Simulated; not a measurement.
# Irreducible k-points of a 10×10×10 mesh for zincblende CdTe

## Problem

A band-structure program solves one eigenvalue problem for each k-point it keeps, so the cost of a ground-state run is close to proportional to the number of points left after symmetry has been used. Cadmium telluride in the zincblende structure (space group F-43m, two atoms in the primitive cell) is to be treated on a Γ-centred 10×10×10 mesh. The crystal is non-magnetic and has no inversion centre.

| quantity | symbol | value | unit | origin |
| --- | --- | --- | --- | --- |
| divisions along reciprocal vector 1 | $n_1$ | 10 | – | setting of the run |
| divisions along reciprocal vector 2 | $n_2$ | 10 | – | setting of the run |
| divisions along reciprocal vector 3 | $n_3$ | 10 | – | setting of the run |
| order of the point group | $∣P∣$ | 24 | – | from the space group |
| order of the group acting on k (point group with k → −k added) | $∣G∣$ | 48 | – | from the space group |
| mesh points with k ≡ −k | $F(I)$ | 8 | – | 2 for each even division and 1 for each odd one, multiplied |

(a) Show which k-points must have the same band energies, and estimate the number of inequivalent points by a simple division.

(b) Derive a formula that gives this number exactly from the mesh points which each operation leaves in place.

(c) Find those fixed points for every kind of operation, and obtain the exact count and the saving.

(d) How many points remain if a distortion removes every symmetry except time reversal?

## Which points share their energies

Let the Hamiltonian be unchanged by an operation that rotates by $R$ and shifts by $\mathbf t$. Acting on a Bloch state, the operation gives $\psi'(\mathbf r)=\psi_{n\mathbf k}(R^{-1}(\mathbf r-\mathbf t))$, with the same energy. For a lattice vector $\mathbf T$,

$$\psi'(\mathbf r+\mathbf T)=e^{i\mathbf k\cdot R^{-1}\mathbf T}\,\psi'(\mathbf r)=e^{i(R\mathbf k)\cdot\mathbf T}\,\psi'(\mathbf r).$$

The new state therefore belongs to $R\mathbf k$, and $E_n(R\mathbf k)=E_n(\mathbf k)$. The shift $\mathbf t$ has dropped out.

Without spin–orbit coupling the Hamiltonian is real, so $\psi^*_{n\mathbf k}$ is also a solution with the same energy. Its Bloch phase is that of $-\mathbf k$, hence $E_n(-\mathbf k)=E_n(\mathbf k)$. With spin–orbit coupling, time reversal also flips the spin, but the set of energies at $\mathbf k$ and $-\mathbf k$ is still the same.

The group $G$ acting on $\mathbf k$ thus contains the 24 operations of the point group and their products with $\mathbf k\to-\mathbf k$. As the point group lacks inversion, these products are all new, and $|G|=48$.

The mesh has

$$N=n_1n_2n_3=10\times10\times10=1000$$

points. No point has more than $|G|$ distinct images, so

$$\frac{N}{|G|}=\frac{1000}{48}=20.8$$

is a lower bound. The true count is a whole number, at least 21.

## Counting orbits through fixed points

Points that differ by a reciprocal-lattice vector are the same point. The operations of $G$ permute the mesh points, because they turn lattice vectors into lattice vectors and the three divisions are equal. The set of images of one point is its orbit, and $N_{irr}$ is the number of orbits.

Let $G_{\mathbf k}$ be the subgroup that leaves $\mathbf k$ in place. Each image of $\mathbf k$ is reached by exactly $|G_{\mathbf k}|$ operations, so the orbit has $|G|/|G_{\mathbf k}|$ members. All members have subgroups of the same size. Summed over one orbit,

$$\sum_{\mathbf k\in\text{orbit}}|G_{\mathbf k}|=\frac{|G|}{|G_{\mathbf k}|}\,|G_{\mathbf k}|=|G|,$$

and summed over the whole mesh, $\sum_{\mathbf k}|G_{\mathbf k}|=|G|\,N_{irr}$. The same sum counts the pairs $(R,\mathbf k)$ with $R\mathbf k\equiv\mathbf k$. Counted by operation instead of by point, it is $\sum_R F(R)$. Therefore

$$N_{irr}=\frac{1}{|G|}\sum_R F(R),$$

which is Burnside's lemma.

## Fixed points on the face-centred cubic mesh

Take the primitive vectors $\mathbf a_1=\tfrac a2(0,1,1)$, $\mathbf a_2=\tfrac a2(1,0,1)$, $\mathbf a_3=\tfrac a2(1,1,0)$, and label a mesh point by integers $m_i$ through $\mathbf k\cdot\mathbf a_i=2\pi m_i/10$. The $m_i$ count modulo 10, and they transform as the $\mathbf a_i$ do. One representative suffices for each class of conjugate operations, since conjugate operations fix equally many points.

- **Mirror** $x\leftrightarrow y$ (six of this type): $(m_1,m_2,m_3)\to(m_2,m_1,m_3)$. The condition $m_1\equiv m_2$ leaves two free integers, so 100 points.
- **Mirror** $x\to-x$ (three): $(m_1,\,m_1-m_3,\,m_1-m_2)$. The condition $m_1\equiv m_2+m_3$ again gives 100.
- **Twofold rotation about** $z$ (three): $(m_2-m_3,\,m_1-m_3,\,-m_3)$. Here $m_3$ is 0 or 5, $m_2$ is free and $m_1\equiv m_2-m_3$, which gives 20. The ten points with $m_3=5$ lie on lines in the zone faces, which the rotation restores only up to a reciprocal-lattice vector.
- **Twofold rotation about** $[110]$ (six): $(m_3-m_1,\,m_3-m_2,\,m_3)$. The condition $2m_1\equiv2m_2\equiv m_3$ leaves $m_1$ free and two choices of $m_2$, so 20.
- **Fourfold rotation:** $(m_1-m_3,\,m_1,\,m_1-m_2)$. This requires $m_3\equiv0$ and $m_1\equiv m_2$, so 10.
- **Threefold rotation:** $(m_2,m_3,m_1)$. All three integers are equal, so 10.
- **Inversion:** each $m_i$ is 0 or 5, so 8.
- **Fourfold rotoinversion:** $(m_3-m_1,\,-m_1,\,m_2-m_1)$. This requires $m_2\equiv-m_1$, $m_3\equiv2m_1$ and $4m_1\equiv0$; hence $m_1$ is 0 or 5, and 2 points remain.
- **Threefold rotoinversion:** $(-m_2,-m_3,-m_1)$. All three integers are 0 or all are 5, so 2.

The identity fixes the whole mesh.

operations of G on this mesh, gathered by kind and by the number of mesh points that each leaves in place (from the rotation matrices in the basis of the cell: F counts the solutions of (Rᵀ − 1)k = integer vector on the mesh):

| kind of operation | number of operations | fixed points F of each | product |
| --- | --- | --- | --- |
| identity | 1 | 1000 | 1000 |
| mirror | 9 | 100 | 900 |
| twofold rotation | 9 | 20 | 180 |
| fourfold rotation | 6 | 10 | 60 |
| threefold rotation | 8 | 10 | 80 |
| inversion | 1 | 8 | 8 |
| fourfold rotoinversion | 6 | 2 | 12 |
| threefold rotoinversion | 8 | 2 | 16 |

## The exact count and the saving

Adding the last column gives $\sum_R F(R)=2256$, and

$$N_{irr}=\frac{2256}{48}=47.$$

The saving against the full mesh, and the share of the ideal factor $|G|$ that it reaches, are

$$\frac{N}{N_{irr}}=\frac{1000}{47}=21.3,\qquad \eta=\frac{21.3}{48}=0.44.$$

## Time reversal alone

The group now contains only the identity and $\mathbf k\to-\mathbf k$. The same lemma gives

$$N_{TR}=\frac{N+F(I)}{2}=\frac{1000+8}{2}=504.$$

| step | symbol | value | unit |
| --- | --- | --- | --- |
| points in the mesh | $N$ | 1000 | – |
| rough estimate | $N/∣G∣$ | 20.8 | – |
| sum of the products | $\sum_R F(R)$ | 2256 | – |
| irreducible k-points | $N_{irr}$ | 47 | – |
| saving against the full mesh | $N/N_{irr}$ | 21.3 | – |
| share of the ideal saving that is reached | $\eta$ | 0.44 | – |
| count with time reversal alone | $N_{TR}$ | 504 | – |

## Comparison with the program's reduction

| quantity | by hand | reference | unit | hand value less reference |
| --- | --- | --- | --- | --- |
| irreducible k-points, against the number that the program reduced the mesh to | 47 | 47 (a) | – | 0 |
| rough estimate, against the same number | 20.8 | 47 (a) | – | −26.2 (−56 %) |

(a) Full calculation: unnamed code, DFT PBEsol, scalar-relativistic, plane waves, PAW.

The reference is the number of points to which the program itself reduced the mesh in a PBEsol calculation. The exact count agrees with it, as it must: the program recognised all 24 operations of the point group and used time reversal as well. This is a check of symmetry bookkeeping: neither the functional nor the lattice constant enters. The starting structures of one or more of the runs came from the Crystallography Open Database.

The simple division misses more than half of the points because it gives every point 48 distinct images. The lemma shows exactly what is lost: the division keeps only the identity's 1000 in the sum and drops all the other products, the largest of which is the mirrors' 900. For $n$ divisions along each vector, the nine mirrors fix $n^2$ points each, so their correction relative to the identity's $n^3$ is $9/n$. It is nine tenths here and would fall to one tenth only near $n=90$. At ordinary mesh densities the division is a bound, not a usable estimate.

## Use in planning a calculation

For a budget of computer time, an error of some ten or twenty per cent in the count is harmless, but the factor of more than two made by the simple division is not. The change of symmetry matters more still. A general displacement of one atom, as in a calculation of forces or vibrations, can raise the count from 47 to 504, and the cost by a factor of about 10.7 on the same mesh. A magnetic order that also removes every link between $\mathbf k$ and $-\mathbf k$ can require all 1000 points.

Distributing the work over processors bears less error. If each group of processors handles one k-point at a time, 47 groups finish in one round, while 46 need two. The Brillouin-zone sum bears none: each retained point must be weighted by the size of its orbit, and the weights must add up to the full mesh.

Wall times in the study that this comes from, which may hold more runs than are used here (CdTe, 2 atoms), all on 4 threads of Arm Neoverse V2, shared host:

| run | level | k-mesh | cutoff | runs | wall time |
| --- | --- | --- | --- | --- | --- |
| relaxation of atoms and states at listed k-points | LDA | 8×8×8 | 420 eV | 2 | 9.4 to 9.6 s each |
| relaxation of atoms and states at listed k-points | PBE | 6×6×6 | 420 eV | 2 | 5 to 5.2 s each |
| SCF | PBEsol | 10×10×10 | 420 eV | 1 | 2.2 s |
| relaxation of atoms and states at listed k-points | PBEsol | 6×6×6 | 420 eV | 2 | 5 to 5.3 s each |
| relaxation of atoms and states at listed k-points | r2SCAN | 6×6×6 | 500 eV | 2 | 14 to 15 s each |
| relaxation of atoms and states at listed k-points | LDA, spin-orbit | 8×8×8 | 420 eV | 2 | 37 s each |
